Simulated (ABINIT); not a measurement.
# MgO (Fm-3m): G0W0 in ABINIT against the plane-wave cutoff

Wanted: the cheapest plane-wave cutoff that holds the gap of MgO (Fm-3m).

Main program and level: ABINIT 10.8.3; PBE and many-body steps on it, plane waves.

Report form: the programs' logs are mostly left out.

## 1. Set-up

It takes space group Fm-3m (No. 225, cubic). The conventional cell has a = 4.194 Å, b = 4.194 Å, c = 4.194 Å, α = 90.00°, β = 90.00°, γ = 90.00°. Nearest to Mg lie 6 O at 2.10 Å. Nearest to O lie 6 Mg at 2.10 Å. Farther neighbours and most contacts between anions are not listed.

The cell and positions are those that the Materials Project relaxed with its own functionals (PBE, PBE+U or r2SCAN), kept fixed.

## 2. Empty states on the mesh, 4×4×4 mesh, 71 bands

This step: ABINIT 10.8.3; DFT, PBE, plane waves, norm-conserving pseudopotentials.

The sums over transitions need many empty states on a uniform mesh; this step solves for them.

Input file run.abi:

```
acell 3*1.0 Angstrom
rprim 
  -0.000000000000 2.097001392700 2.097001392700
  2.097001392700 -0.000000000000 2.097001392700
  2.097001392700 2.097001392700 -0.000000000000
ntypat 2
znucl 12 8
natom 2
typat 1 2
xred 
  0.000000000000 0.000000000000 0.000000000000
  0.500000000000 0.500000000000 0.500000000000
pp_dirpath "pseudos"
pseudos "Mg.upf, O.upf"
ecut 38
ngkpt 4 4 4
nshiftk 1
shiftk 0 0 0
kptopt 1
chksymbreak 0
irdden 1
istwfk *1
nband 71
prtvol 0
optdriver 6
gwr_task "HDIAGO"
paral_kgb 0
occopt 1
indata_prefix "in"
outdata_prefix "out"
tmpdata_prefix "tmp"
```

The run is started by

```
> OMP_NUM_THREADS=1 mpirun -n 4 abinit run.abi > log
```

It took 11 s on 4 MPI ranks of Arm Neoverse N1, shared host; peak memory 0.69 GiB.

This step gave:

```
gap                                                           : 4.895 eV
k of the valence top                                          : 0, 0, 0
k of the conduction bottom                                    : 0, 0, 0
least direct gap                                              : 4.895 eV
k points computed                                             : 8
lowest point of the top converged band, above the valence top : 106.6490 eV
```

On this mesh the gap is 4.895 eV.

The density comes from a self-consistent run that is not shown.

## 3. Empty states on the mesh, 4×4×4 mesh, 29 bands

Changes to run.abi since step 2:

```diff
@@ -14,3 +14,3 @@
 pseudos "Mg.upf, O.upf"
-ecut 38
+ecut 23
 ngkpt 4 4 4
@@ -22,3 +22,3 @@
 istwfk *1
-nband 71
+nband 29
 prtvol 0
```

The job ended after 4.8 s (4 MPI ranks; peak memory 0.24 GiB; 14 s of CPU time).

Numbers from this step:

```yaml
gap: 4.659 eV
k_of_the_valence_top: 0, 0, 0
k_of_the_conduction_bottom: 0, 0, 0
least_direct_gap: 4.659 eV
k_points_computed: 8
lowest_point_of_the_top_converged_band_above_the_valence_top: 36.30 eV
```

On this mesh the gap is 4.659 eV.

## 4. Empty states on the mesh, 4×4×4 mesh, 25 bands

Changes to run.abi since step 3:

```diff
@@ -14,3 +14,3 @@
 pseudos "Mg.upf, O.upf"
-ecut 23
+ecut 30
 ngkpt 4 4 4
@@ -20,10 +20,10 @@
 chksymbreak 0
+iscf -2
 irdden 1
 istwfk *1
-nband 29
+nband 25
+nbdbuf 4
+tolwfr 1e-09
+nstep 60
 prtvol 0
-optdriver 6
-gwr_task "HDIAGO"
-paral_kgb 0
-occopt 1
 indata_prefix "in"
```

Elapsed: 4.3 s, on 4 MPI ranks; peak memory 0.23 GiB; 13 s of CPU time.

This step gave:

```
gap                                                           : 4.864 eV
k of the valence top                                          : 0, 0, 0
k of the conduction bottom                                    : 0, 0, 0
least direct gap                                              : 4.864 eV
k points computed                                             : 8
lowest point of the top converged band, above the valence top : 36.17 eV
```

On this mesh the gap is 4.864 eV.

## 5. Empty states on the mesh, 4×4×4 mesh, 25 bands

Changes to run.abi since step 4:

```diff
@@ -14,3 +14,3 @@
 pseudos "Mg.upf, O.upf"
-ecut 30
+ecut 48
 ngkpt 4 4 4
```

Wall time 5.9 s (4 MPI ranks); peak memory 0.24 GiB.

Numbers from this step:

```
gap                                                           : 4.895 eV
k of the valence top                                          : 0, 0, 0
k of the conduction bottom                                    : 0, 0, 0
least direct gap                                              : 4.895 eV
k points computed                                             : 8
lowest point of the top converged band, above the valence top : 36.16 eV
```

On this mesh the gap is 4.895 eV.

## 6. Screening, 4×4×4 mesh, 21 bands, screening to 130.6 eV

The RPA dielectric matrix is built and inverted for each q.

This step: RPA screening on PBE, plane waves, norm-conserving pseudopotentials.

Changes to run.abi since step 5:

```diff
@@ -14,3 +14,3 @@
 pseudos "Mg.upf, O.upf"
-ecut 48
+ecut 23
 ngkpt 4 4 4
@@ -20,10 +20,11 @@
 chksymbreak 0
-iscf -2
-irdden 1
 istwfk *1
-nband 25
-nbdbuf 4
-tolwfr 1e-09
-nstep 60
-prtvol 0
+occopt 1
+irdwfk 1
+optdriver 3
+nband 21
+ecuteps 4.8
+inclvkb 2
+awtr 1
+symchi 1
 indata_prefix "in"
```

The job ended after 4.9 s (4 MPI ranks; peak memory 0.2 GiB).

This step gave:

- ε∞ with local fields, on this mesh, along the program's q direction: 3.214
- the same without local fields: 3.410
- plasma frequency: 34.59 eV
- plane waves in the screening matrix: 59

Local fields lower ε∞ by 6 %. On a Γ-centred mesh this coarse the value itself is usually too large, while a short band sum pulls it down.

## 7. 23 Ha

This step: G0W0 on PBE, plane waves, norm-conserving pseudopotentials.

Changes to run.abi since step 6:

```diff
@@ -23,8 +23,15 @@
 irdwfk 1
-optdriver 3
+optdriver 4
 nband 21
+gwcalctyp 0
+ecutsigx 23
+symsigma 1
+nkptgw 1
+kptgw 
+  0.0000000000 0.0000000000 0.0000000000
+bdgw 
+  6 12
 ecuteps 4.8
-inclvkb 2
-awtr 1
-symchi 1
+irdscr 1
+ppmodel 1
 indata_prefix "in"
```

Wall time 3.8 s (4 MPI ranks); peak memory 0.25 GiB.

This step gave:

```
G0W0 gap on the points computed              : 6.815 eV
starting gap on the mesh                     : 4.659 eV
k of the valence top                         : 0, 0, 0
k of the conduction bottom                   : 0, 0, 0
Z at the valence top                         : 0.81
Z at the conduction bottom                   : 0.857
least direct G0W0 gap on the computed points : 6.815 eV
```

## 8. Screening, 4×4×4 mesh, 21 bands, screening to 130.6 eV

This step: RPA screening on PBE, plane waves, norm-conserving pseudopotentials.

Changes to run.abi since step 7:

```diff
@@ -14,3 +14,3 @@
 pseudos "Mg.upf, O.upf"
-ecut 23
+ecut 30
 ngkpt 4 4 4
@@ -23,15 +23,8 @@
 irdwfk 1
-optdriver 4
+optdriver 3
 nband 21
-gwcalctyp 0
-ecutsigx 23
-symsigma 1
-nkptgw 1
-kptgw 
-  0.0000000000 0.0000000000 0.0000000000
-bdgw 
-  6 12
 ecuteps 4.8
-irdscr 1
-ppmodel 1
+inclvkb 2
+awtr 1
+symchi 1
 indata_prefix "in"
```

The job ended after 5.5 s (4 MPI ranks; peak memory 0.27 GiB).

This step gave:

| Property | Result |
| --- | --- |
| ε∞ with local fields, on this mesh, along the program's q direction | 3.147 |
| the same without local fields | 3.339 |
| plasma frequency | 34.59 eV |
| plane waves in the screening matrix | 59 |

## 9. 30 Ha

The self-energy is evaluated for the states that the input lists, and the levels follow from it, in one-shot runs by the linearised quasiparticle equation.

This step: G0W0 on PBE, plane waves, norm-conserving pseudopotentials.

Changes to run.abi since step 8:

```diff
@@ -23,8 +23,15 @@
 irdwfk 1
-optdriver 3
+optdriver 4
 nband 21
+gwcalctyp 0
+ecutsigx 30
+symsigma 1
+nkptgw 1
+kptgw 
+  0.0000000000 0.0000000000 0.0000000000
+bdgw 
+  6 12
 ecuteps 4.8
-inclvkb 2
-awtr 1
-symchi 1
+irdscr 1
+ppmodel 1
 indata_prefix "in"
```

Wall time 4 s (4 MPI ranks); peak memory 0.25 GiB.

This step gave:

* G0W0 gap on the points computed: 7.045 eV
* starting gap on the mesh: 4.864 eV
* k of the valence top: 0, 0, 0
* k of the conduction bottom: 0, 0, 0
* Z at the valence top: 0.81
* Z at the conduction bottom: 0.857
* least direct G0W0 gap on the computed points: 7.045 eV

The gap on the mesh goes from 4.86 eV to 7.04 eV, a correction of +2.18 eV.

## 10. Screening, 4×4×4 mesh, 21 bands, screening to 130.6 eV

This step: RPA screening on PBE, plane waves, norm-conserving pseudopotentials.

Changes to run.abi since step 9:

```diff
@@ -14,3 +14,3 @@
 pseudos "Mg.upf, O.upf"
-ecut 30
+ecut 38
 ngkpt 4 4 4
@@ -23,15 +23,8 @@
 irdwfk 1
-optdriver 4
+optdriver 3
 nband 21
-gwcalctyp 0
-ecutsigx 30
-symsigma 1
-nkptgw 1
-kptgw 
-  0.0000000000 0.0000000000 0.0000000000
-bdgw 
-  6 12
 ecuteps 4.8
-irdscr 1
-ppmodel 1
+inclvkb 2
+awtr 1
+symchi 1
 indata_prefix "in"
```

It took 5.1 s on 4 MPI ranks; peak memory 0.35 GiB.

This step gave:

* ε∞ with local fields, on this mesh, along the program's q direction: 3.141
* the same without local fields: 3.332
* plasma frequency: 34.59 eV
* plane waves in the screening matrix: 59

## 11. 38 Ha

This step: G0W0 on PBE, plane waves, norm-conserving pseudopotentials.

Changes to run.abi since step 10:

```diff
@@ -23,8 +23,15 @@
 irdwfk 1
-optdriver 3
+optdriver 4
 nband 21
+gwcalctyp 0
+ecutsigx 38
+symsigma 1
+nkptgw 1
+kptgw 
+  0.0000000000 0.0000000000 0.0000000000
+bdgw 
+  6 12
 ecuteps 4.8
-inclvkb 2
-awtr 1
-symchi 1
+irdscr 1
+ppmodel 1
 indata_prefix "in"
```

It took 2.9 s on 4 MPI ranks; peak memory 0.1 GiB; 11 s of CPU time.

This step gave:

```yaml
g0w0_gap_on_the_points_computed: 7.085 eV
starting_gap_on_the_mesh: 4.895 eV
k_of_the_valence_top: 0, 0, 0
k_of_the_conduction_bottom: 0, 0, 0
least_direct_g0w0_gap_on_the_computed_points: 7.085 eV
```

Against the run before, the gap moves by +0.040 eV.

## 12. Screening, 4×4×4 mesh, 21 bands, screening to 130.6 eV

This step: RPA screening on PBE, plane waves, norm-conserving pseudopotentials.

Changes to run.abi since step 11:

```diff
@@ -14,3 +14,3 @@
 pseudos "Mg.upf, O.upf"
-ecut 38
+ecut 48
 ngkpt 4 4 4
@@ -23,15 +23,8 @@
 irdwfk 1
-optdriver 4
+optdriver 3
 nband 21
-gwcalctyp 0
-ecutsigx 38
-symsigma 1
-nkptgw 1
-kptgw 
-  0.0000000000 0.0000000000 0.0000000000
-bdgw 
-  6 12
 ecuteps 4.8
-irdscr 1
-ppmodel 1
+inclvkb 2
+awtr 1
+symchi 1
 indata_prefix "in"
```

Elapsed: 8.4 s, on 4 MPI ranks; peak memory 0.37 GiB.

This step gave:

```
ε∞ with local fields, on this mesh, along the program's q direction : 3.141
the same without local fields                                       : 3.332
plasma frequency                                                    : 34.59 eV
plane waves in the screening matrix                                 : 59
```

## 13. 48 Ha

This step: G0W0 on PBE, plane waves, norm-conserving pseudopotentials.

Changes to run.abi since step 12:

```diff
@@ -23,8 +23,15 @@
 irdwfk 1
-optdriver 3
+optdriver 4
 nband 21
+gwcalctyp 0
+ecutsigx 48
+symsigma 1
+nkptgw 1
+kptgw 
+  0.0000000000 0.0000000000 0.0000000000
+bdgw 
+  6 12
 ecuteps 4.8
-inclvkb 2
-awtr 1
-symchi 1
+irdscr 1
+ppmodel 1
 indata_prefix "in"
```

The job ended after 4.5 s (4 MPI ranks; peak memory 0.23 GiB; 12 s of CPU time).

This step gave:

```yaml
g0w0_gap_on_the_points_computed: 7.087 eV
starting_gap_on_the_mesh: 4.895 eV
k_of_the_valence_top: 0, 0, 0
k_of_the_conduction_bottom: 0, 0, 0
least_direct_g0w0_gap_on_the_computed_points: 7.087 eV
```

Against the run before, the gap moves by +0.002 eV.

## 14. The runs together

Times are wall times on 4 MPI ranks of Arm Neoverse N1, shared host. The host was busy with other work, so they are no guide to cost. A run's time includes the screening step that it read.

| run | mesh | bands | screening cutoff (eV) | DFT gap (eV) | gap on the mesh (eV) | direct (eV) | ε∞ used | time |
| --- | --- | --- | --- | --- | --- | --- | --- | --- |
| 23 Ha | 4×4×4 | 21 | 130.6 | 4.659 | 6.815 | 6.815 | 3.21 | 8.7 s |
| 30 Ha | 4×4×4 | 21 | 130.6 | 4.864 | 7.045 | 7.045 | 3.15 | 9.5 s |
| 38 Ha | 4×4×4 | 21 | 130.6 | 4.895 | 7.085 | 7.085 | 3.14 | 8 s |
| 48 Ha | 4×4×4 | 21 | 130.6 | 4.895 | 7.087 | 7.087 | 3.14 | 13 s |

## 15. What came out

```yaml
23_ha: 6.815 eV
30_ha: 7.045 eV
38_ha: 7.085 eV
48_ha: 7.087 eV
known_limits: not at the basis limit; coarse k mesh
```

The setting moved: plane-wave cutoff. From 23 Ha to 48 Ha the gap moves by +0.27 eV. It holds to 0.03 eV from 38 Ha on. Bands and screening cutoff are coupled, so a series along one setting does not show full convergence. Bands and cutoff are finite, so the gap is not at the basis limit. The miss can reach some tenths of an eV and take either sign; the mesh is an error of its own. In the G0W0 runs levels were corrected at 1 k point alone, so a gap called «on the mesh» is the least over those, and an edge elsewhere would be missed. The 4×4×4 mesh is coarse for this cell, which bears on the long-range parts of exchange and screening.

[Paths, hosts, dates, memory and timing lines, banners, echoed tables and standing remarks are left out of the program output.]

[Logs are printed without paths, hosts, clocks, repeated set-up lines and the standing remarks that a program may print on its own settings, such as how far it seeks lower states.]

[Runs of the session that timed out or met a known fault of the program may be left out.]

[Hosts, paths, dates, database ids (printed as entryN), source tags and the programs' standing remarks are cut or masked in the printed files.]

[G0W0 gaps are taken among the corrected bands and points alone; a level outside them can change the order at an edge.]

[Where the unnamed code stands beside ABINIT at settings called matched, ABINIT's density can come from a denser mesh and the files from another edition; pairs whose starting gaps differed by over 0.03 eV were left out, so agreement reads better than it is.]
